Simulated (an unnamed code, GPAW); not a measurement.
## Accuracy in the optics of TiS2

How far do the settings move the optical read-outs of TiS2? The cell is first relaxed with the unnamed code.

Main program and level: GPAW 26.7.0; DFT, revPBE, plane-wave PAW (GPAW data sets), scalar-relativistic, RPA, optical limit.

Most raw output is cut from this account.

### 1. Starting point

The cell holds 3 atoms: 1 Ti and 2 S. Its edges and angles: a = 3.412 Å, b = 3.412 Å, c = 29.495 Å, α = 90.0°, β = 90.0°, γ = 120.0°. It derives from TiS2. One layer cut from layered TiS2. Vacuum lies along c. The height across the vacuum is the one that the program set for its solve, not the one typed.

### 2. Relaxation

Spectra hang on bond lengths, so the cell is first brought to its minimum.

This step: DFT, revPBE, plane-wave PAW, default files, scalar-relativistic, relaxation (unnamed code).

input.yaml reads:

```yaml
crystal:
  lattice:
    - [3.412, 0.0, 0.0]
    - [-1.706, 2.95487868, 0.0]
    - [0.0, 0.0, 18.8475]
  atoms:
    - { symbol: Ti, position: [0.0, 0.0, 0.5] }
    - { symbol: S, position: [0.33333333, 0.66666667, 0.42445948] }
    - { symbol: S, position: [0.66666667, 0.33333333, 0.57554052] }
  periodic: [true, true, false]
kpoints:
  mp_grid: { grid: [8, 8, 1] }
scf:
  occupations: { method: fermi_dirac, width: 0.05 }
hamiltonian:
  xc: revpbe
output:
  forces: true
  stress: true
  write_density: true
  write_potential: true
  elf: true
  volumetric_format: npy
relax:
  f_tol: 0.02
  max_steps: 50
  cell: {}
```

The run is started by

```sh
$ dft run input.yaml --threads 1 --pin off --max-ram 4096MiB --backend cpu --events-out ev --progress --plain --runs-dir out
```

Wall time 12 s (1 thread of Arm Neoverse V2, shared host); peak memory 0.47 GiB.

With the open boundary the program solves in a cell lengthened to 29.5 Å along the normal; volumes below are of that cell.

The steps of the relaxation:

| step | energy less that of the first step (eV) | largest force component (eV/Å) | volume (Å³) |
| --- | --- | --- | --- |
| 1 | 0.0000 | 0.1200 | 297.37 |
| 2 | -0.0057 | 0.0192 | 301.35 |
| 3 | -0.0062 | 0.0197 | 303.60 |
| 4* | -0.0063 | 0.0196 | 303.60 |

Relaxation steps marked * repeat the geometry before them on a plane-wave basis chosen anew for their cell, so energy and pressure can jump there.

The run keeps the 12 symmetry operations that it works with, so distortions that break them were not tested.

| cell as run | before | after | change |
| --- | --- | --- | --- |
| a (Å) | 3.412 | 3.448 | +1.0 % |
| b (Å) | 3.412 | 3.448 | +1.0 % |

Final coordinates:

```cif
data_structure
_symmetry_space_group_name_H-M 'P 1'
_symmetry_Int_Tables_number 1
_cell_length_a 3.4475
_cell_length_b 3.4475
_cell_length_c 29.4950
_cell_angle_alpha 90.000
_cell_angle_beta 90.000
_cell_angle_gamma 120.000
_cell_volume 303.60
loop_
_atom_site_label
_atom_site_type_symbol
_atom_site_fract_x
_atom_site_fract_y
_atom_site_fract_z
_atom_site_occupancy
Ti1 Ti 0.00000 0.00000 0.31950 1
S2 S 0.33333 0.66667 0.27148 1
S3 S 0.66667 0.33333 0.36753 1
```

The relaxation ends with a largest force component of 0.020 eV/Å.

### 3. Ground state

The self-consistent density comes first; it also tells whether there is a gap, which decides the occupations and the need for a Drude term.

This step: DFT, revPBE, plane-wave PAW (GPAW data sets), scalar-relativistic, ground state (GPAW 26.7.0).

The cell differs from the one that the last finished run ended in (c 29.495 → 18.848 Å).

gs.py reads:

```python
from ase import Atoms
from ase.dft.bandgap import bandgap
from gpaw import GPAW, PW, FermiDirac

atoms = Atoms(['Ti', 'S', 'S'],
              cell=[[3.44754201, 0.00000000, 0.00000000],
                    [-1.72377101, 2.98565896, 0.00000000],
                    [0.00000000, 0.00000000, 18.84750000]],
              scaled_positions=[[0.00000000, 0.00000000, 0.50000000],
                                [0.33333333, 0.66666667, 0.42484169],
                                [0.66666667, 0.33333333, 0.57515831]],
              pbc=[True, True, False])
atoms.calc = GPAW(mode=PW(450), xc='revPBE', kpts={'size': (8, 8, 1), 'gamma': True},
                  occupations=FermiDirac(0.05), maxiter=150, txt='gs.txt')
print('energy (eV)', atoms.get_potential_energy())
print('Fermi level (eV)', atoms.calc.get_fermi_level())
print('valence electrons', atoms.calc.get_number_of_electrons())
print('gap (eV)', bandgap(atoms.calc, output=None)[0])
print('direct gap (eV)', bandgap(atoms.calc, direct=True, output=None)[0])
atoms.calc.write('gs.gpw')
```

The run is started by

```sh
$ OMP_NUM_THREADS=1 python gs.py
```

Numbers from this step:

```
energy                 : -17.85 eV
Fermi energy           : -2.285 eV
gap on the k-mesh      : 0.1735 eV
direct gap on the mesh : 0.4866 eV
electrons              : 24
```

There is a gap, 0.17 eV on this mesh (points off the mesh can give less), so no carriers' term is needed.

### 4. Bands for the response

At the fixed density, many empty bands are solved on the mesh of the response, since the spectrum sums over them.

This step: DFT, revPBE, plane-wave PAW (GPAW data sets), scalar-relativistic, bands at fixed density (GPAW 26.7.0).

nscf.py reads:

```python
from ase.dft.bandgap import bandgap
from gpaw import GPAW, FermiDirac

calc = GPAW('gs.gpw').fixed_density(kpts={'size': (18, 18, 1), 'gamma': True}, nbands=53, convergence={'bands': 47},
                                    occupations=FermiDirac(0.001), txt='nscf.txt')
print('gap (eV)', bandgap(calc, output=None)[0])
print('direct gap (eV)', bandgap(calc, direct=True, output=None)[0])
print('top band over the Fermi level (eV)', min(calc.get_eigenvalues(kpt=k)[46] for k in range(len(calc.get_ibz_k_points()))) - calc.get_fermi_level())
calc.write('full.gpw', mode='all')
```

The run is started by

```sh
$ OMP_NUM_THREADS=1 python nscf.py
```

### 5. Dielectric function, RPA

Local fields let the induced charge screen the field inside the cell, which as a rule lowers ε, most along directions where the density is uneven.

This step: DFT, revPBE, plane-wave PAW (GPAW data sets), scalar-relativistic, RPA, optical limit (GPAW 26.7.0).

df.py reads:

```python
from gpaw.response.df import DielectricFunction

df = DielectricFunction('full.gpw', frequencies={'type': 'nonlinear', 'domega0': 0.03, 'omega2': 8},
                        ecut=50,
                        eta=0.1,
                        nbands=47,
                        truncation='2D',
                        txt='df.txt')
for direction in ['x', 'z']:
    df.get_polarizability(xc='RPA', direction=direction, filename=f'df_{direction}.csv')
```

The run is started by

```sh
$ OMP_NUM_THREADS=1 python df.py
```

Numbers from this step:

| Property | Result |
| --- | --- |
| static polarisability along x | 10.61 Å |

The absorbance of the free sheet, E ∥ x has structure finer than the step of the table below, so its rows give means over 0.5 eV, whole bins alone (the curve runs from 0 to 17.5 eV). Peaks (eV: height): 1.63: 11.1, 1.91: 10.7, 4.29: 12.2, 7.67: 5.75, 10.52: 9.92, 12.92: 7.38.

Sum at mesh points, not converged in k; values under the direct gap are tails of Lorentzian lines. Table of absorbance of the free sheet, E ∥ x by photon energy; means over each step:

| photon energy (eV) | absorbance of the free sheet, E ∥ x (%) |
| --- | --- |
| 0.5 | 1.32 |
| 1.0 | 3.38 |
| 1.5 | 7.65 |
| 2.0 | 7.31 |
| 2.5 | 3.86 |
| 3.0 | 5.35 |
| 3.5 | 8.46 |
| 4.0 | 11.3 |
| 4.5 | 10.9 |
| 5.0 | 10.1 |
| 5.5 | 8.54 |
| 6.0 | 5.34 |
| 6.5 | 4.49 |
| 7.0 | 2.95 |
| 7.5 | 4.24 |
| 8.0 | 4.32 |
| 8.5 | 4.76 |
| 9.0 | 7.01 |
| 9.5 | 8.05 |
| 10.0 | 9.32 |
| 10.5 | 9.57 |
| 11.0 | 8.27 |
| 11.5 | 6.38 |
| 12.0 | 6.27 |
| 12.5 | 6.45 |
| 13.0 | 6.95 |
| 13.5 | 6.58 |
| 14.0 | 6.63 |
| 14.5 | 6.01 |
| 15.0 | 5.21 |
| 15.5 | 4.11 |
| 16.0 | 4.02 |
| 16.5 | 4.64 |
| 17.0 | 4.25 |

### 6. Local-field cutoff, 100 eV

Local fields come from the short-wavelength part of the response; the cutoff sets how many plane waves describe it.

df.py reads:

```python
from gpaw.response.df import DielectricFunction

df = DielectricFunction('full.gpw', frequencies={'type': 'nonlinear', 'domega0': 0.03, 'omega2': 8},
                        ecut=100,
                        eta=0.1,
                        nbands=47,
                        truncation='2D',
                        txt='df.txt')
for direction in ['z']:
    df.get_polarizability(xc='RPA', direction=direction, filename=f'df_{direction}.csv')
```

The run is started by

```sh
$ OMP_NUM_THREADS=1 python df.py
```

The Im polarisability per area has structure finer than the step of the table below, so its rows give means over 0.5 eV, whole bins alone (the curve runs from 0 to 17.5 eV). Peaks (eV: height): base run 8.27: 0.228, 12.34: 0.230; local-field cutoff, 100 eV 8.27: 0.233, 12.42: 0.234.

The runs together. Table of Im polarisability per area by photon energy; means over each step:

| photon energy (eV) | base run (Å) | local-field cutoff, 100 eV (Å) |
| --- | --- | --- |
| 0.5 | 2.5e-4 | 2.4e-4 |
| 1.0 | 4.5e-4 | 4.3e-4 |
| 1.5 | 8.3e-4 | 8.1e-4 |
| 2.0 | 0.00214 | 0.00208 |
| 2.5 | 0.00692 | 0.00692 |
| 3.0 | 0.00441 | 0.00485 |
| 3.5 | 0.00599 | 0.00612 |
| 4.0 | 0.00835 | 0.00852 |
| 4.5 | 0.00920 | 0.0100 |
| 5.0 | 0.00826 | 0.00900 |
| 5.5 | 0.00964 | 0.0102 |
| 6.0 | 0.0157 | 0.0161 |
| 6.5 | 0.0642 | 0.0640 |
| 7.0 | 0.0588 | 0.0593 |
| 7.5 | 0.0694 | 0.0696 |
| 8.0 | 0.108 | 0.105 |
| 8.5 | 0.114 | 0.118 |
| 9.0 | 0.0633 | 0.0641 |
| 9.5 | 0.0640 | 0.0624 |
| 10.0 | 0.103 | 0.0994 |
| 10.5 | 0.129 | 0.130 |
| 11.0 | 0.126 | 0.126 |
| 11.5 | 0.168 | 0.164 |
| 12.0 | 0.207 | 0.207 |
| 12.5 | 0.221 | 0.225 |
| 13.0 | 0.182 | 0.188 |
| 13.5 | 0.175 | 0.185 |
| 14.0 | 0.143 | 0.149 |
| 14.5 | 0.158 | 0.160 |
| 15.0 | 0.195 | 0.197 |
| 15.5 | 0.258 | 0.260 |
| 16.0 | 0.286 | 0.289 |
| 16.5 | 0.344 | 0.349 |
| 17.0 | 0.411 | 0.417 |

### 7. Broadening, 0.02 eV

The broadening is typed; it stands in for lifetimes and for the finite mesh, and it sets peak heights.

df.py reads:

```python
from gpaw.response.df import DielectricFunction

df = DielectricFunction('full.gpw', frequencies={'type': 'nonlinear', 'domega0': 0.03, 'omega2': 8},
                        ecut=50,
                        eta=0.02,
                        nbands=47,
                        truncation='2D',
                        txt='df.txt')
for direction in ['x']:
    df.get_polarizability(xc='RPA', direction=direction, filename=f'df_{direction}.csv')
```

The run is started by

```sh
$ OMP_NUM_THREADS=1 python df.py
```

This step gave:

* static polarisability along x: 10.75 Å

The absorbance of the free sheet has structure finer than the step of the table below, so its rows give means over 0.5 eV, whole bins alone (the curve runs from 0 to 17.5 eV). Peaks (eV: height): base run 1.63: 11.1, 1.91: 10.7, 4.29: 12.2, 7.67: 5.75, 10.52: 9.92, 12.92: 7.38; broadening, 0.02 eV 1.63: 16.7, 1.91: 18.1, 3.98: 14.6, 4.24: 16.0, 4.56: 12.7, 9.15: 12.3, 10.10: 11.8.

The runs together. The absorbance of the free sheet by photon energy; means over each step:

| photon energy (eV) | base run (%) | broadening, 0.02 eV (%) |
| --- | --- | --- |
| 0.5 | 1.32 | 1.23 |
| 1.0 | 3.38 | 3.94 |
| 1.5 | 7.65 | 7.98 |
| 2.0 | 7.31 | 7.12 |
| 2.5 | 3.86 | 3.33 |
| 3.0 | 5.35 | 5.15 |
| 3.5 | 8.46 | 8.66 |
| 4.0 | 11.3 | 11.7 |
| 4.5 | 10.9 | 11.3 |
| 5.0 | 10.1 | 10.3 |
| 5.5 | 8.54 | 8.81 |
| 6.0 | 5.34 | 4.85 |
| 6.5 | 4.49 | 4.38 |
| 7.0 | 2.95 | 2.44 |
| 7.5 | 4.24 | 4.39 |
| 8.0 | 4.32 | 3.94 |
| 8.5 | 4.76 | 4.53 |
| 9.0 | 7.01 | 7.23 |
| 9.5 | 8.05 | 7.89 |
| 10.0 | 9.32 | 9.66 |
| 10.5 | 9.57 | 9.88 |
| 11.0 | 8.27 | 8.35 |
| 11.5 | 6.38 | 6.11 |
| 12.0 | 6.27 | 6.21 |
| 12.5 | 6.45 | 6.26 |
| 13.0 | 6.95 | 7.18 |
| 13.5 | 6.58 | 6.56 |
| 14.0 | 6.63 | 6.67 |
| 14.5 | 6.01 | 6.04 |
| 15.0 | 5.21 | 5.26 |
| 15.5 | 4.11 | 3.91 |
| 16.0 | 4.02 | 3.82 |
| 16.5 | 4.64 | 4.74 |
| 17.0 | 4.25 | 4.16 |

The static polarisability goes from 10.6 to 10.7 Å.

### 8. One more variant

In this try the input is made faulty on purpose, to show what that does.

Edit df.py of step 7 so:

```diff
@@ -3,4 +3,4 @@
 df = DielectricFunction('full.gpw', frequencies={'type': 'nonlinear', 'domega0': 0.03, 'omega2': 8},
-                        ecut=50,
-                        eta=0.02,
+                        ecut=1,
+                        eta=0.1,
                         nbands=47,
```

The run is started by

```sh
$ OMP_NUM_THREADS=1 python df.py
```

The run finished. A setting was moved off its sound value on purpose, so it serves as a test and not as the result.

The fault put into the input: a local-field cutoff so low that hardly any G vector is left.

The base run's input doesn't have this fault.

The static polarisability goes from 10.6 to 11.2 Å.

The absorbance of the free sheet has structure finer than the step of the table below, so its rows give means over 0.5 eV, whole bins alone (the curve runs from 0 to 17.5 eV). Peaks (eV: height): sound run 1.63: 11.1, 1.91: 10.7, 4.29: 12.2, 7.67: 5.75, 10.52: 9.92, 12.92: 7.38; this run 1.63: 11.8, 3.94: 13.1, 7.67: 5.72, 10.52: 13.7.

The runs together. Table of absorbance of the free sheet by photon energy; means over each step:

| photon energy (eV) | sound run (%) | this run (%) |
| --- | --- | --- |
| 0.5 | 1.32 | 1.38 |
| 1.0 | 3.38 | 3.58 |
| 1.5 | 7.65 | 8.25 |
| 2.0 | 7.31 | 7.23 |
| 2.5 | 3.86 | 3.88 |
| 3.0 | 5.35 | 5.54 |
| 3.5 | 8.46 | 8.91 |
| 4.0 | 11.3 | 12.6 |
| 4.5 | 10.9 | 11.5 |
| 5.0 | 10.1 | 10.2 |
| 5.5 | 8.54 | 8.23 |
| 6.0 | 5.34 | 5.36 |
| 6.5 | 4.49 | 4.56 |
| 7.0 | 2.95 | 2.93 |
| 7.5 | 4.24 | 4.25 |
| 8.0 | 4.32 | 4.52 |
| 8.5 | 4.76 | 5.33 |
| 9.0 | 7.01 | 8.18 |
| 9.5 | 8.05 | 9.98 |
| 10.0 | 9.32 | 12.5 |
| 10.5 | 9.57 | 13.5 |
| 11.0 | 8.27 | 12.0 |
| 11.5 | 6.38 | 10.6 |
| 12.0 | 6.27 | 11.1 |
| 12.5 | 6.45 | 10.1 |
| 13.0 | 6.95 | 8.80 |
| 13.5 | 6.58 | 8.55 |
| 14.0 | 6.63 | 6.77 |
| 14.5 | 6.01 | 5.08 |
| 15.0 | 5.21 | 4.62 |
| 15.5 | 4.11 | 4.03 |
| 16.0 | 4.02 | 3.47 |
| 16.5 | 4.64 | 2.84 |
| 17.0 | 4.25 | 2.56 |

### 9. Fewer bands

Against step 5, at the same geometry, the band count changes.

How many empty bands does the window need?

Edit df.py of step 8 so:

```diff
@@ -3,5 +3,5 @@
 df = DielectricFunction('full.gpw', frequencies={'type': 'nonlinear', 'domega0': 0.03, 'omega2': 8},
-                        ecut=1,
+                        ecut=50,
                         eta=0.1,
-                        nbands=47,
+                        nbands=23,
                         truncation='2D',
```

The run is started by

```sh
$ OMP_NUM_THREADS=1 python df.py
```

Numbers from this step:

```
static polarisability along x : 10.52 Å
```

The runs together. The absorbance of the free sheet by photon energy; read off at these points:

| photon energy (eV) | base run (%) | fewer bands (%) |
| --- | --- | --- |
| 0.00 | 0 | 0 |
| 0.50 | 2.00 | 2.00 |
| 1.00 | 2.63 | 2.62 |
| 1.50 | 7.96 | 7.91 |
| 1.63 | 11.1 | 11.1 |
| 1.91 | 10.7 | 10.9 |
| 2.00 | 7.89 | 8.14 |
| 2.50 | 4.32 | 4.45 |
| 3.00 | 5.85 | 5.92 |
| 3.50 | 7.92 | 8.00 |
| 4.00 | 11.5 | 11.6 |
| 4.29 | 12.2 | 12.3 |
| 4.50 | 10.4 | 10.6 |
| 5.00 | 10.2 | 10.4 |
| 5.50 | 8.41 | 8.42 |
| 6.00 | 5.13 | - |
| 6.50 | 4.92 | - |
| 7.00 | 2.87 | - |
| 7.50 | 4.09 | - |
| 8.00 | 4.26 | - |
| 8.50 | 4.76 | - |
| 9.00 | 7.38 | - |
| 9.50 | 8.41 | - |
| 10.00 | 9.46 | - |
| 10.50 | 9.85 | - |
| 11.00 | 8.39 | - |
| 11.50 | 6.42 | - |
| 12.00 | 6.32 | - |
| 12.50 | 6.50 | - |
| 13.00 | 7.35 | - |
| 13.50 | 6.51 | - |
| 14.00 | 6.50 | - |
| 14.50 | 6.01 | - |
| 15.00 | 5.41 | - |
| 15.50 | 4.14 | - |
| 16.00 | 3.86 | - |
| 16.50 | 4.71 | - |
| 17.00 | 4.17 | - |

The static polarisability goes from 10.6 to 10.5 Å.

### 10. Coarser mesh, 12×12×1

A change of the response mesh tests the sum over the zone.

This step: DFT, revPBE, plane-wave PAW (GPAW data sets), scalar-relativistic, bands at fixed density (GPAW 26.7.0).

Edit nscf.py of step 4 so:

```diff
@@ -3,3 +3,3 @@
 
-calc = GPAW('gs.gpw').fixed_density(kpts={'size': (18, 18, 1), 'gamma': True}, nbands=53, convergence={'bands': 47},
+calc = GPAW('gs.gpw').fixed_density(kpts={'size': (12, 12, 1), 'gamma': True}, nbands=53, convergence={'bands': 47},
                                     occupations=FermiDirac(0.001), txt='nscf.txt')
```

The run is started by

```sh
$ OMP_NUM_THREADS=1 python nscf.py
```

### 11. Dielectric function on the coarser mesh, 12×12×1

The spectrum is a sum over the zone, so the mesh is the first thing to converge.

This step: DFT, revPBE, plane-wave PAW (GPAW data sets), scalar-relativistic, RPA, optical limit (GPAW 26.7.0).

Edit df.py of step 9 so:

```diff
@@ -5,3 +5,3 @@
                         eta=0.1,
-                        nbands=23,
+                        nbands=47,
                         truncation='2D',
```

The run is started by

```sh
$ OMP_NUM_THREADS=1 python df.py
```

Numbers from this step:

```
static polarisability along x : 13.21 Å
```

The sum runs over mesh points 0.18 Å⁻¹ apart with no interpolation, so peaks are partly noise of the mesh; over so small a direct gap single mesh points weigh heavily, so ε∞, n and their changes from run to run can be far off.

The absorbance of the free sheet has structure finer than the step of the table below, so its rows give means over 0.5 eV, whole bins alone (the curve runs from 0 to 17.5 eV). Peaks (eV: height): base run 1.63: 11.1, 1.91: 10.7, 4.29: 12.2, 7.67: 5.75, 10.52: 9.92, 12.92: 7.38; dielectric function on the coarser mesh, 12×12×1 1.63: 13.6, 2.21: 8.46, 4.20: 12.2, 4.98: 11.1, 7.67: 5.91, 9.28: 9.14, 10.24: 11.6.

The runs together. Table of absorbance of the free sheet by photon energy; means over each step:

| photon energy (eV) | base run (%) | dielectric function on the coarser mesh, 12×12×1 (%) |
| --- | --- | --- |
| 0.5 | 1.32 | 2.12 |
| 1.0 | 3.38 | 3.61 |
| 1.5 | 7.65 | 8.66 |
| 2.0 | 7.31 | 6.40 |
| 2.5 | 3.86 | 3.78 |
| 3.0 | 5.35 | 5.53 |
| 3.5 | 8.46 | 8.39 |
| 4.0 | 11.3 | 11.4 |
| 4.5 | 10.9 | 10.9 |
| 5.0 | 10.1 | 10.1 |
| 5.5 | 8.54 | 8.51 |
| 6.0 | 5.34 | 5.33 |
| 6.5 | 4.49 | 4.48 |
| 7.0 | 2.95 | 2.97 |
| 7.5 | 4.24 | 4.36 |
| 8.0 | 4.32 | 3.93 |
| 8.5 | 4.76 | 5.10 |
| 9.0 | 7.01 | 6.87 |
| 9.5 | 8.05 | 8.09 |
| 10.0 | 9.32 | 9.51 |
| 10.5 | 9.57 | 9.29 |
| 11.0 | 8.27 | 8.34 |
| 11.5 | 6.38 | 6.39 |
| 12.0 | 6.27 | 6.43 |
| 12.5 | 6.45 | 6.42 |
| 13.0 | 6.95 | 6.64 |
| 13.5 | 6.58 | 6.92 |
| 14.0 | 6.63 | 6.40 |
| 14.5 | 6.01 | 6.20 |
| 15.0 | 5.21 | 5.11 |
| 15.5 | 4.11 | 4.12 |
| 16.0 | 4.02 | 4.13 |
| 16.5 | 4.64 | 4.57 |
| 17.0 | 4.25 | 4.24 |

The static polarisability goes from 10.6 to 13.2 Å.

### 12. Runs side by side

Missteps, static runs and runs along another axis are left out of this table.

The series side by side:

| no. | run | static polarisability along x (Å) |
| --- | --- | --- |
| 1 | dielectric function, RPA | 10.61 |
| 2 | broadening, 0.02 eV | 10.75 |
| 3 | fewer bands | 10.52 |
| 4 | dielectric function on the coarser mesh, 12×12×1 | 13.21 |

### 13. Results

```
static polarisability along x : 10.6 Å
```

**Reading.** The static polarisability, missteps apart, moves most in “dielectric function on the coarser mesh, 12×12×1” (+24 %) and “broadening, 0.02 eV” (+1 %). It changes by under 1 % in “fewer bands”. On the mesh the gap is 0.17 eV and the least direct gap 0.49 eV, so on this mesh the band edges lie at different points. Across the runs of step 12 the static polarisability along x runs from 10.5 Å (fewer bands) to 13.2 Å (dielectric function on the coarser mesh, 12×12×1). Excitons and phonon-assisted transitions are missing; revPBE gaps are as a rule too small, which pulls the onset down and the polarisability up. The curves end at 17 eV, about where the summed bands run out. GPAW gives the polarisability directly, with the Coulomb interaction cut off across the sheet. The gap is small and seen on the mesh alone; bands may touch between the points, and no carriers' term was added. In this version of GPAW the matrix elements of the optical limit are incomplete, which can lower ε − 1 by up to a tenth where first-row anions or d states rule, and shift it by more in d metals. In the base run the sum runs over mesh points 0.12 Å⁻¹ apart with no interpolation, so peaks are partly noise of the mesh; over so small a direct gap single mesh points weigh heavily, so ε∞, n and their changes from run to run can be far off.

[Machine, clock and banner lines and Python warnings are left out of the logs.]

[Logs are printed without paths, hosts, clocks, repeated set-up lines and the standing remarks that a program may print on its own settings, such as how far it seeks lower states.]

[Hosts, paths, dates, database ids (printed as entryN), source tags and the programs' standing remarks are cut or masked in the printed files.]
